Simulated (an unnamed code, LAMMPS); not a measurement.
# Which site? a vacancy of O in glassy 56SiO2-26Al2O3-18BaO (mol %) (114 atoms): runs compared

Aim: make a vacancy of O at several sites of glassy 56SiO2-26Al2O3-18BaO (mol %) (114 atoms), relax each, and compare their energies.

Computed with the unnamed code: Kohn-Sham DFT, LDA, PAW (set soft_2), plane waves.

### 1. The cell as built

The cell holds 114 atoms: 19 Si, 18 Al, 6 Ba and 71 O. Cell: a = 11.608 Å, b = 11.608 Å, c = 11.608 Å, α = 90.0°, β = 90.0°, γ = 90.0°. 114 atoms (19 Si, 18 Al, 6 Ba, 71 O) placed at random at 3.09 g/cm³, melted at 4000 K for 10 ps at fixed volume with the Morse and Coulomb pair potential with partial charges (Pedone, Malavasi, Menziani, Cormack and Segre, J. Phys. Chem. B 110, 11780 (2006)). Quenched from 4000 K to 300 K at 20 K/ps and fixed volume, held 10 ps at zero pressure, then minimised at fixed cell.

What the set-up can't give: The quench rate of 20 K/ps is orders of magnitude faster than experiment, which tends to freeze in extra defects. The network of bonds at the start is that of the classical potential that made the cell, and needn't be the one that DFT or experiment would give. Only the Γ point is sampled, in a cell whose shortest periodic width is 12 Å. The levels lack spin–orbit coupling, which is large for the heavy elements here.

### 2. The reference run

The reference is a single point at the end of the relaxation.

Every defect cell starts from the geometry of this run and is relaxed in the fixed cell.

Its input, with most atom lines left out:

```yaml
crystal:
  lattice:
    - [11.6084, 0.0, 0.0]
    - [0.0, 11.6084, 0.0]
    - [0.0, 0.0, 11.6084]
  atoms:
    - { symbol: Si, position: [0.68306, 0.60151, 0.42145] }
    - { symbol: Si, position: [0.31265, 0.63713, 0.50358] }
    - { symbol: Si, position: [0.34857, 0.94864, 0.9287] }
    - { symbol: Si, position: [0.4769, 0.69577, 0.3106] }
    - { symbol: Si, position: [0.52909, 0.56106, 0.82564] }
    - { symbol: Si, position: [0.19125, 0.16508, 0.87464] }
    - { symbol: Si, position: [0.75294, 0.34065, 0.35108] }
    [... atom lines 8 to 114 left out ...]
kpoints:
  mp_grid: { grid: [1, 1, 1] }
hamiltonian:
  xc: lda
scf:
  occupations: { method: fixed }
output:
  forces: true
  stress: true
  populations: true
  dos:
    method: { smearing: { sigma: 0.1 } }
    de: 0.1
    projected: { site_lists: { Al: [Al], Ba: [Ba], O: [O], Si: [Si] } }
  eigenvalues: true
  write_density: true
  write_potential: true
  volumetric_format: npy
```

* free energy per atom: -833.7683 eV/atom
* r.m.s. force component: 0.01213 eV/Å
* pressure: -2.021 GPa

Filled and empty levels are parted by 3.61 eV (at Γ alone); a local or semilocal functional tends to put such gaps too low. In a disordered cell it changes from sample to sample, and tail or defect levels can set it.

### 3. The runs

Each row is one run, on 4 threads of Arm Neoverse V1, shared host. The free energy is the program's total, comparable only between runs with the same functional, potentials and atoms.

| run | atoms | outcome | ionic steps, all passes | free energy (eV) | time | host memory (GiB) |
| --- | --- | --- | --- | --- | --- | --- |
| Single point at the start | 114 | converged | - | -95045.528 | 23 s | 1.8 |
| Relaxation | 114 | converged | 12 | -95049.589 | 2.9 min | 1.8 |
| Single point at the relaxed geometry | 114 | converged | - | -95049.589 | 40 s | 2.0 |
| Vacancy of O, site O71 | 113 | converged | 10 | -94491.983 | 8.1 min | 3.4 |
| Vacancy of O, site O86 | 113 | converged | 31 | -94491.259 | 24 min | 3.4 |
| Vacancy of O, site O90 | 113 | converged | 9 | -94491.474 | 7.6 min | 3.4 |
| Vacancy of O, site O76 | 113 | converged | 10 | -94491.301 | 8.6 min | 3.4 |
| Vacancy of O, site O94 | 113 | converged | 10 | -94491.077 | 8.3 min | 3.4 |

In some runs the program notes that starting moments were not kept.

The surroundings of site O71, the cheapest one, after relaxation: 11 atoms, nearest first, with positions taken from that point. Atoms keep their numbers of the cell before the removal, where the removed atom was number 71.

```csv
atom,x,y,z,distance (Å),bonds
Si12,0.42,0.44,0.98,1.16,4
Si15,-0.75,0.49,-1.08,1.40,4
O62,-0.32,-0.57,2.05,2.15,3
O106,0.38,0.18,-2.21,2.25,2
O94,2.03,0.17,1.00,2.27,2
O65,-2.18,-0.26,-1.02,2.42,2
O95,0.19,2.00,1.44,2.47,3
O53,-1.23,2.04,-1.37,2.75,3
O64,-0.40,-2.59,-1.52,3.03,2
Al32,-0.09,-2.28,2.01,3.04,4
O52,1.14,-2.74,0.91,3.11,3
```

The column of bonds counts only the pairs O-Si within 2.08 Å, O-Al within 2.38 Å, O-Ba within 3.29 Å, Si-Si within 2.51 Å; other neighbours, such as metal atoms beside each other in a compound, aren't counted, and periodic images can show an atom twice.

### 4. The sites compared

All these cells hold the same atoms, so their energies can be compared with no chemical potential.

```csv
site,neighbours,mean distance (Å),atoms within 6 Å,energy over the best site (eV),before relaxation (eV),gain on relaxing (eV)
O71,Si2,1.61,63,0.00,0.17,1.36
O90,BaAlSi,2.07,63,0.51,0.15,0.82
O76,AlSi,1.67,64,0.68,0.00,0.50
O86,Ba2Al2,2.29,65,0.72,0.35,0.81
O94,BaAlSi,2.08,62,0.91,0.28,0.56
```

Neighbours are those of the relaxed host within 2.08 Å (O-Si), 2.38 Å (O-Al), 3.33 Å (O-Ba); other pairs aren't counted.

### 5. What came out

The cheapest site is O71 (2 neighbours, Si2); the dearest, O94 (3 neighbours, BaAlSi), costs 0.91 eV more. By coordination the energies over the best site are 0.00 to 0.68 eV with 2 neighbours, 0.51 to 0.91 eV with 3 neighbours and 0.72 eV with 4 neighbours. Relaxation changes the order: the best site before relaxing was O76.

**Limits.** Defects are neutral and interact with their images. The reference ran with fixed occupations, but 5 of the 5 defect cells with fermi-dirac smearing of 0.025 eV, spin polarised. In a disordered cell the relaxation can also rearrange atoms far from the site. In the spin-polarised runs the search for a state of lower energy was switched off. Only 5 of the 71 O sites were tried; unless symmetry makes the others alike to these, a cheaper one may exist. The pressure of -2.0 GPa shows the cell to be stretched for this functional.

The DFT runs together took 61 min of wall time.

[Logs are printed without paths, hosts, clocks, repeated set-up lines and the standing remarks that a program may print on its own settings, such as how far it seeks lower states.]

[Hosts, paths, dates, database ids (printed as entryN), source tags and the programs' standing remarks are cut or masked in the printed files.]
